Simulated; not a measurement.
# LiF (Fm-3m): Na_i (void), q = +1

Wanted: the geometry of Na_i (void) at charge +1 in LiF (Fm-3m), and the states that it brings. We take a cell of 54 host atoms with 1 Na put in.

Program: an electronic-structure code. Level of theory: plane-wave PAW DFT, PBEsol; relaxation and single points of a defect supercell at fixed charge in a uniform background. Results are calculated unless marked as measured.

### Step 1. The structure

The cell holds 55 atoms: 27 Li, 27 F and 1 Na. Cell: a = 8.499 Å, b = 8.499 Å, c = 8.499 Å, α = 60.0°, β = 60.0°, γ = 60.0°. It derives from LiF (space group Fm-3m). Nearest the centre at fractional (0.083, 0.750, 0.750): Na55 at 0.00 Å, Li17 at 1.73 Å, F54 at 1.73 Å, F16 at 1.73 Å, F12 at 1.73 Å, Li5 at 1.73 Å, Li13 at 1.73 Å, Li35 at 1.73 Å. The cell carries charge +1.

Known beforehand: the electronic dielectric constant, 2.09, and the static one, 9.46, from a response run on this crystal (DFPT, PBEsol) at that run's own cell.

The cell's shortest repeat is 8.5 Å.

### Step 2. Geometry, PBEsol

Each atom starts 0.05 Å or so off its site in a random direction: a symmetric start keeps its symmetry, and would miss off-centre moves and Jahn–Teller distortions. Forces are taken at one point at (¼, ¼, ¼). The cell holds 1 electron fewer than the neutral one, with a uniform background that keeps it neutral on the whole.

Contents of qp1.relax/input.yaml:

```yaml
crystal:
  lattice:
    - [0.0, 6.00988155, 6.00988155]
    - [6.00988155, 0.0, 6.00988155]
    - [6.00988155, 6.00988155, 0.0]
  atoms:
    - { symbol: Li, position: [0.0, 0.0, 0.0] }
    - { symbol: F, position: [0.16666667, 0.16666667, 0.16666667] }
    - { symbol: Li, position: [0.0, 0.0, 0.33333333] }
    - { symbol: F, position: [0.16666667, 0.16666667, 0.5] }
    - { symbol: Li, position: [0.0, 0.0, 0.66666667] }
    - { symbol: F, position: [0.16666667, 0.16666667, 0.83333333] }
    - { symbol: Li, position: [0.0, 0.33333333, 0.0] }
    - { symbol: F, position: [0.16666667, 0.5, 0.16666667] }
    - { symbol: Li, position: [0.0, 0.33333333, 0.33333333] }
    - { symbol: F, position: [0.16666667, 0.5, 0.5] }
    - { symbol: Li, position: [0.0, 0.33333333, 0.66666667] }
    - { symbol: F, position: [0.16666667, 0.5, 0.83333333] }
    - { symbol: Li, position: [0.0, 0.66666667, 0.0] }
    - { symbol: F, position: [0.16666667, 0.83333333, 0.16666667] }
    - { symbol: Li, position: [0.0, 0.66666667, 0.33333333] }
    - { symbol: F, position: [0.16666667, 0.83333333, 0.5] }
    - { symbol: Li, position: [0.0, 0.66666667, 0.66666667] }
    - { symbol: F, position: [0.16666667, 0.83333333, 0.83333333] }
    - { symbol: Li, position: [0.33333333, 0.0, 0.0] }
    - { symbol: F, position: [0.5, 0.16666667, 0.16666667] }
    - { symbol: Li, position: [0.33333333, 0.0, 0.33333333] }
    - { symbol: F, position: [0.5, 0.16666667, 0.5] }
    - { symbol: Li, position: [0.33333333, 0.0, 0.66666667] }
    - { symbol: F, position: [0.5, 0.16666667, 0.83333333] }
    - { symbol: Li, position: [0.33333333, 0.33333333, 0.0] }
    - { symbol: F, position: [0.5, 0.5, 0.16666667] }
    - { symbol: Li, position: [0.33333333, 0.33333333, 0.33333333] }
    - { symbol: F, position: [0.5, 0.5, 0.5] }
    - { symbol: Li, position: [0.33333333, 0.33333333, 0.66666667] }
    - { symbol: F, position: [0.5, 0.5, 0.83333333] }
    - { symbol: Li, position: [0.33333333, 0.66666667, 0.0] }
    - { symbol: F, position: [0.5, 0.83333333, 0.16666667] }
    - { symbol: Li, position: [0.33333333, 0.66666667, 0.33333333] }
    - { symbol: F, position: [0.5, 0.83333333, 0.5] }
    - { symbol: Li, position: [0.33333333, 0.66666667, 0.66666667] }
    - { symbol: F, position: [0.5, 0.83333333, 0.83333333] }
    - { symbol: Li, position: [0.66666667, 0.0, 0.0] }
    - { symbol: F, position: [0.83333333, 0.16666667, 0.16666667] }
    - { symbol: Li, position: [0.66666667, 0.0, 0.33333333] }
    - { symbol: F, position: [0.83333333, 0.16666667, 0.5] }
    - { symbol: Li, position: [0.66666667, 0.0, 0.66666667] }
    - { symbol: F, position: [0.83333333, 0.16666667, 0.83333333] }
    - { symbol: Li, position: [0.66666667, 0.33333333, 0.0] }
    - { symbol: F, position: [0.83333333, 0.5, 0.16666667] }
    - { symbol: Li, position: [0.66666667, 0.33333333, 0.33333333] }
    - { symbol: F, position: [0.83333333, 0.5, 0.5] }
    - { symbol: Li, position: [0.66666667, 0.33333333, 0.66666667] }
    - { symbol: F, position: [0.83333333, 0.5, 0.83333333] }
    - { symbol: Li, position: [0.66666667, 0.66666667, 0.0] }
    - { symbol: F, position: [0.83333333, 0.83333333, 0.16666667] }
    - { symbol: Li, position: [0.66666667, 0.66666667, 0.33333333] }
    - { symbol: F, position: [0.83333333, 0.83333333, 0.5] }
    - { symbol: Li, position: [0.66666667, 0.66666667, 0.66666667] }
    - { symbol: F, position: [0.83333333, 0.83333333, 0.83333333] }
    - { symbol: Na, position: [0.083333, 0.75, 0.75] }
  host:
    repeats: [3, 3, 3]
    atoms:
      - { symbol: Li, position: [0.0, 0.0, 0.0] }
      - { symbol: F, position: [0.5, 0.5, 0.5] }
total_charge: 1
basis:
  ecutwfc: 420
  xc_grid: 2
hamiltonian:
  xc: pbesol
  pseudopotentials: { kind: paw, paw: { folder: soft_1 }, xc_functional: pbe }
kpoints:
  mp_grid: { grid: [1, 1, 1], shift: [0.25, 0.25, 0.25] }
scf:
  occupations: { method: fixed }
  max_iter: 60
output:
  forces: true
  charged_corrections:
    epsilon: 2.09
    static_epsilon: 9.46
    defect_position: [0.083333, 0.75, 0.75]
relax:
  f_tol: 0.02
  max_steps: 80
  random_displacement: { amplitude: 0.05, seed: 2175 }
checkpoint:
  write: "../qp1.relax.run"
  compress: false
  write_wavefunctions: true
  write_every: 100000
```

The run is started by

```sh
$ dft run input.yaml --threads 4 --pin off --max-ram 7536MiB --backend cpu --events-out ev --progress --plain --runs-dir out
```

Numbers of over 12 decimals in the logs are rounded to 6 here.

The program printed:

```text
[... repeated set-up lines and file paths are left out, and long positions are rounded to six places ...]
Engine: dft, aarch64-unknown-linux-gnu
Pseudopotentials: kind: paw
Pseudopotential: Li, paw, valence charge 3, recommended cutoff 420 eV (normal), soft_1/Li.paw
Pseudopotential: F, paw, valence charge 7, recommended cutoff 420 eV (normal), soft_1/F.paw
Pseudopotential: Na, paw, valence charge 9, recommended cutoff 420 eV (normal), soft_1/Na.paw
Functional definition: PBEsol
  exchange = pbesol_x
  correlation = pbesol_c
Crystal: 55 atoms, lattice volume = 434.138 Å³
Basis set: ecut = 420 eV, 8441 PW (Γ), exchange–correlation on 120×120×120 points (8 copies of the dense FFT grid, shifted against one another)
Bands: 194, of which v1, the nominal top of the filled ones, is band 139 counted from 1 (138 counted from 0)
Symmetry: 1 space group operations
k-points: 1
Non-local potential: Li, projectors of the file, l = 0: 3, l = 1: 2, l = 2: 1
Non-local potential: F, projectors of the file, l = 0: 2, l = 1: 2, l = 2: 1
Non-local potential: Na, projectors of the file, l = 0: 3, l = 1: 2, l = 2: 1
PAW form: soft (Blöchl's): semilocal exchange-correlation on the pseudo side does not see the compensation charge
PAW frozen core: F, regenerated for the run's functional, and the local potential with it (the file was generated under x = pbe(κ = 0.804, μ = 0.219515), c = pbe(β = 0.066725))
PAW frozen core: Na, regenerated for the run's functional, and the local potential with it (the file was generated under x = pbe(κ = 0.804, μ = 0.219515), c = pbe(β = 0.066725))
PAW one-centre angular grid: Li, 110 points (default); XC on 64 Gauss nodes
PAW one-centre angular grid: F, 110 points (default); XC on 64 Gauss nodes
PAW one-centre angular grid: Na, 110 points (default); XC on 64 Gauss nodes
Initial density: superposition of atomic densities (chi_scale 0.1, normalization cell, long waves kept (reshape's long-wave potential 0.46 eV rms))
Initial wavefunctions: pseudopotential atomic-orbital guess
Functional: x = pbesol(κ = 0.804, μ = 0.123457), c = pbesol(β = 0.046)
SCF iter   1: F=—  HF=-28655.764237 eV  |F-HF|=—  |Δ(HF+E_count)|=         —  Δρ=8.40e-2  dr2=2.47e1  ethr=3.10e-3  ⟨swp⟩=5.0  Hψ=690  notcnv=0  defer=52
preconditioner: auto → Resta (q_TF=auto, 2.533 Å⁻¹)  ε∞=2.8  [insulator: Δε(μ)=5.902 eV  Ē_g=19.350 eV  n_scr=112 (ndim 8)  ℏωp=26.2 eV  f_vac=0.000  ε∞_Penn≈2.8]
SCF iter   2: F=—  HF=-28651.187122 eV  |F-HF|=—  |Δ(HF+E_count)|=    4.58e0  Δρ=4.01e-2  dr2=5.99e0  ethr=3.10e-3  ⟨swp⟩=3.0  Hψ=349  notcnv=0  defer=51
SCF iter   3: F=—  HF=-28650.696427 eV  |F-HF|=—  |Δ(HF+E_count)|=   4.91e-1  Δρ=1.65e-2  dr2=8.59e-1  ethr=2.16e-3  ⟨swp⟩=3.0  Hψ=323  notcnv=0  defer=53
SCF iter   4: F=—  HF=-28650.525789 eV  |F-HF|=—  |Δ(HF+E_count)|=   1.71e-1  Δρ=3.68e-3  dr2=5.47e-2  ethr=3.09e-4  ⟨swp⟩=2.0  Hψ=343  notcnv=0  defer=53
SCF iter   5: F=—  HF=-28650.530817 eV  |F-HF|=—  |Δ(HF+E_count)|=   5.03e-3  Δρ=1.02e-3  dr2=3.02e-3  ethr=1.97e-5  ⟨swp⟩=3.0  Hψ=291  notcnv=0  defer=53
SCF iter   6: F=—  HF=-28650.532704 eV  |F-HF|=—  |Δ(HF+E_count)|=   1.89e-3  Δρ=7.70e-4  dr2=1.34e-3  ethr=1.09e-6  ⟨swp⟩=2.0  Hψ=307  notcnv=0  defer=53
SCF iter   7: F=—  HF=-28650.532354 eV  |F-HF|=—  |Δ(HF+E_count)|=   3.50e-4  Δρ=9.03e-5  dr2=2.67e-5  ethr=4.83e-7  ⟨swp⟩=2.0  Hψ=259  notcnv=0  defer=53
SCF iter   8: F=-28650.532366 eV  HF=-28650.532369 eV  |F-HF|=2.58e-6  |Δ(HF+E_count)|=   1.49e-5  Δρ=4.13e-5  dr2=3.75e-6  ethr=3.60e-9  ⟨swp⟩=4.0  Hψ=583  notcnv=0
SCF 1 converged in 8 iterations: F = -28650.532366 eV  dr2 = 3.75e-6
  greatest PAW one-centre occupation: 1.008 electrons in one spin orbital (limit 2), on the Na atom at site 54 (counted from 0), in its partial waves of l = 1
relax step   1: F+E_penalty+E_count = -28650.53236592 eV  Δ(F+E_penalty+E_count) = +0.000e0 eV  max|allowed force component| = 3.108e0 eV/Å  Δτ_max = 0.0000 Å  (8 SCF iters, dr2 threshold 1.00e-5 eV, accepted)
[... the SCF cycles and remarks between the steps are left out from here to the last step ...]
relax step   2: F+E_penalty+E_count = -28652.26316595 eV  Δ(F+E_penalty+E_count) = -1.731e0 eV  max|allowed force component| = 2.265e0 eV/Å  Δτ_max = 0.0665 Å  (5 SCF iters, dr2 threshold 1.00e-4 eV, accepted)
relax step   3: F+E_penalty+E_count = -28654.80885895 eV  Δ(F+E_penalty+E_count) = -2.546e0 eV  max|allowed force component| = 1.100e0 eV/Å  Δτ_max = 0.1986 Å  (6 SCF iters, dr2 threshold 1.00e-4 eV, accepted)
relax step   4: F+E_penalty+E_count = -28655.65606254 eV  Δ(F+E_penalty+E_count) = -8.472e-1 eV  max|allowed force component| = 3.117e-1 eV/Å  Δτ_max = 0.1954 Å  (6 SCF iters, dr2 threshold 1.00e-4 eV, accepted)
relax step   5: F+E_penalty+E_count = -28655.75322327 eV  Δ(F+E_penalty+E_count) = -9.716e-2 eV  max|allowed force component| = 2.670e-2 eV/Å  Δτ_max = 0.0911 Å  (6 SCF iters, dr2 threshold 7.80e-6 eV, accepted)
SCF iter   1: F=—  HF=-28655.754738 eV  |F-HF|=—  |Δ(HF+E_count)|=         —  Δρ=1.53e-3  dr2=4.80e-3  ethr=9.15e-6  ⟨swp⟩=5.0  Hψ=370  notcnv=0  defer=53
SCF iter   2: F=—  HF=-28655.753837 eV  |F-HF|=—  |Δ(HF+E_count)|=   9.00e-4  Δρ=7.98e-4  dr2=1.35e-3  ethr=1.73e-6  ⟨swp⟩=2.0  Hψ=315  notcnv=0  defer=53
SCF iter   3: F=—  HF=-28655.753567 eV  |F-HF|=—  |Δ(HF+E_count)|=   2.70e-4  Δρ=2.25e-4  dr2=1.30e-4  ethr=4.87e-7  ⟨swp⟩=2.0  Hψ=289  notcnv=0  defer=50
SCF iter   4: F=—  HF=-28655.753537 eV  |F-HF|=—  |Δ(HF+E_count)|=   2.99e-5  Δρ=3.80e-5  dr2=3.67e-6  ethr=4.66e-8  ⟨swp⟩=2.0  Hψ=259  notcnv=0  defer=46
SCF iter   5: F=—  HF=-28655.753839 eV  |F-HF|=—  |Δ(HF+E_count)|=   3.01e-4  Δρ=9.46e-6  dr2=2.51e-7  ethr=1.32e-9  ⟨swp⟩=2.0  Hψ=287  notcnv=0  defer=46
SCF iter   6: F=-28655.753839 eV  HF=-28655.753839 eV  |F-HF|=2.80e-8  |Δ(HF+E_count)|=   8.79e-9  Δρ=4.77e-6  dr2=5.51e-8  ethr=3.60e-11  ⟨swp⟩=4.0  Hψ=552  notcnv=0
SCF 6 converged in 6 iterations: F = -28655.753839 eV  dr2 = 5.51e-8
relax step   6: F+E_penalty+E_count = -28655.75383876 eV  Δ(F+E_penalty+E_count) = -6.155e-4 eV  max|allowed force component| = 1.250e-2 eV/Å  Δτ_max = 0.0141 Å  (6 SCF iters, accepted)
NSCF: frozen V_eff on 1 k-points
the band table was solved once a step of the walk had ended and its energy, with any forces and stress, was formed, with the checks that follow a solve (919 applications of the Hamiltonian). They found nothing against the state; [...]
SCF converged after 6 iterations
Free energy (F): -28655.753839 eV
Harris-Foulkes:  -28655.753839 eV  (|F-HF|=2.80e-8)
Internal energy: -28655.753839 eV  (E = F + TS)
E sigma→0 (E₀):  -28655.753839 eV
Fermi energy:    1.343183 eV
--- Per-component energies (eV) ---
  E_band       = -3263.398614
  E_kinetic    = 5945.001647
  E_local      = -18716.795605  (includes V_loc(G=0)·N_el)
  E_nonlocal   = 2122.744368
  E_hartree    = 6468.467988
  E_xc         = -2351.756415
  E_vxc        = -3038.416561  (∫ρ·V_xc dr)
  E_paw        = -6249.863080  (= ΣΔE_a)
  E_vpaw       = -2512.873345  (= ΣTr[D̂ρ^β])
  E_aug_tail   = 0.026067  (compensation charges beyond the density's cutoff)
  E_ewald      = -15874.779454
  E_core_change = 1.200646  (= ΣΔE_core)
  E_smearing   = -0.000000  (= −TS)
  E_closure    = 0.000000  (closes the sum)
  E_deformation_potential = 16.310018  (in the stress; not in F)
  Σ components = -28655.753839   (vs F -28655.753839, Δ=0.00e0)
--- Forces (eV/Å), atoms counted from 1 ---
  atom   1  Li    -0.00168818    -0.00008045    -0.00074001
  atom   2  F      0.00000788     0.00043834    -0.00050440
  [... 2 atoms left out ...]
  atom   5  Li    -0.00526968     0.00405047    -0.00305620
  [... 6 atoms left out ...]
  atom  12  F     -0.00646925     0.00871879    -0.00742384
  atom  13  Li    -0.00111451    -0.00252396     0.00074256
  [... 2 atoms left out ...]
  atom  16  F     -0.01250182    -0.01159562     0.01195749
  atom  17  Li     0.00327481     0.00221154     0.00514264
  atom  18  F      0.00823261     0.00945862     0.00749617
  [... 16 atoms left out ...]
  atom  35  Li     0.00302242    -0.00451150    -0.00177461
  [... 12 atoms left out ...]
  atom  48  F      0.00043657     0.00050111     0.00014880
  [... 5 atoms left out ...]
  atom  54  F      0.00901143    -0.00594936    -0.00919369
  atom  55  Na    -0.00088740    -0.00031942    -0.00516229
  max |Σ_I F_I| component: 1.99e-5 eV/Å
--- Charged-cell corrections in eV (Makov–Payne, q = +1.000 e, ε = 9.460) ---
  F (periodic)     = -28655.753839  (uncorrected; the corrections below are reported, never added to it)
  E_corr1          = +0.290309  (monopole, q²α_M/2εL)
  F Makov-Payne    = -28655.463529  (F + E_corr1; no measured alignment; for a localised charge, not one spread in a band: unchecked)
  no potential alignment in this run, which stands beside a crystal: run the host's input off dft write-host-input, and read the two finished runs by dft place-levels (neither reads a slab, a wire or a sheet, whose cell leaves a vacuum)
--- Band table (eV) ---
  k-point 0: bands = ["-46.2066", "-39.5509", "-39.5173", "-39.5106", [... 186 left out ...] "18.8752", "18.9777", "18.9915", "19.3891"]
--- Relaxed structure (6 steps of the walk, 6 accepted, 0 SCFs on fresh bases) ---
  F+E_penalty+E_count = -28655.75383876 eV   max|allowed force component| = 1.250e-2 eV/Å
  atoms:
    - { symbol: Li, position: [0.000968, 0.003011, 0.003629] }
    - { symbol: F, position: [0.164462, 0.168548, 0.167177] }
    [... 2 atoms left out ...]
    - { symbol: Li, position: [-0.025920, 0.073372, 0.642887] }
    [... 6 atoms left out ...]
    - { symbol: F, position: [0.174974, 0.471358, 0.843219] }
    - { symbol: Li, position: [-0.023518, 0.643048, 0.068961] }
    [... 2 atoms left out ...]
    - { symbol: F, position: [0.176915, 0.844211, 0.466246] }
    - { symbol: Li, position: [-0.023869, 0.642927, 0.644653] }
    - { symbol: F, position: [0.177031, 0.844449, 0.845561] }
    [... 16 atoms left out ...]
    - { symbol: Li, position: [0.401585, 0.642553, 0.644502] }
    [... 12 atoms left out ...]
    - { symbol: F, position: [0.830040, 0.497857, 0.834544] }
    [... 5 atoms left out ...]
    - { symbol: F, position: [0.798950, 0.844080, 0.844744] }
    - { symbol: Na, position: [0.081346, 0.754949, 0.748325] }
```

Run time: 26 s. Hardware: 4 threads of Arm Neoverse V1, shared host; peak memory 0.82 GiB.

The steps of the relaxation:

| step | energy less that of the first step (eV) | largest force component (eV/Å) |
| --- | --- | --- |
| 1 | 0.0000 | 3.1076 |
| 2 | -1.7308 | 2.2650 |
| 3 | -4.2765 | 1.0999 |
| 4 | -5.1237 | 0.3117 |
| 5 | -5.2209 | 0.0267 |
| 6 | -5.2215 | 0.0125 |

The atoms that moved most (Å, from the sites as typed, ahead of the random displacement, the mean shift of all atoms taken out):

| atom | dx | dy | dz | length |
| --- | --- | --- | --- | --- |
| Li5 | 0.295 | -0.293 | 0.291 | 0.507 |
| Li35 | -0.281 | 0.283 | 0.271 | 0.482 |
| Li17 | -0.278 | -0.270 | -0.280 | 0.478 |
| Li13 | 0.269 | 0.279 | -0.277 | 0.477 |
| F18 | 0.137 | 0.141 | 0.135 | 0.239 |
| F16 | -0.141 | -0.136 | 0.133 | 0.236 |
| F54 | 0.130 | -0.132 | -0.136 | 0.230 |
| F12 | -0.116 | 0.115 | -0.116 | 0.201 |

The largest force component ends at 0.0125 eV/Å, within the tolerance of 0.02 eV/Å. The energy fell by 5.22 eV, counted from the randomly displaced start.

Neighbours of Na55 at the end:

| atom | distance (Å) |
| --- | --- |
| F16 | 1.958 |
| F54 | 1.960 |
| F18 | 1.960 |
| F12 | 1.968 |
| Li5 | 2.210 |
| Li35 | 2.223 |
| Li13 | 2.225 |
| Li17 | 2.227 |

(Part 1 of 2 ends here.)

[Logs are printed without paths, hosts, clocks, repeated set-up lines and the standing remarks that a program may print on its own settings, such as how far it seeks lower states.]

[Hosts, paths, dates, database ids (printed as entryN), source tags and the programs' standing remarks are cut or masked in the printed files.]

[A defect's name tells the site on which it was built; relaxed atoms can leave that site.]

[For some hosts the program warned that the k-mesh of the response run may be too coarse for force constants and the static dielectric constant; such warnings are not shown here.]
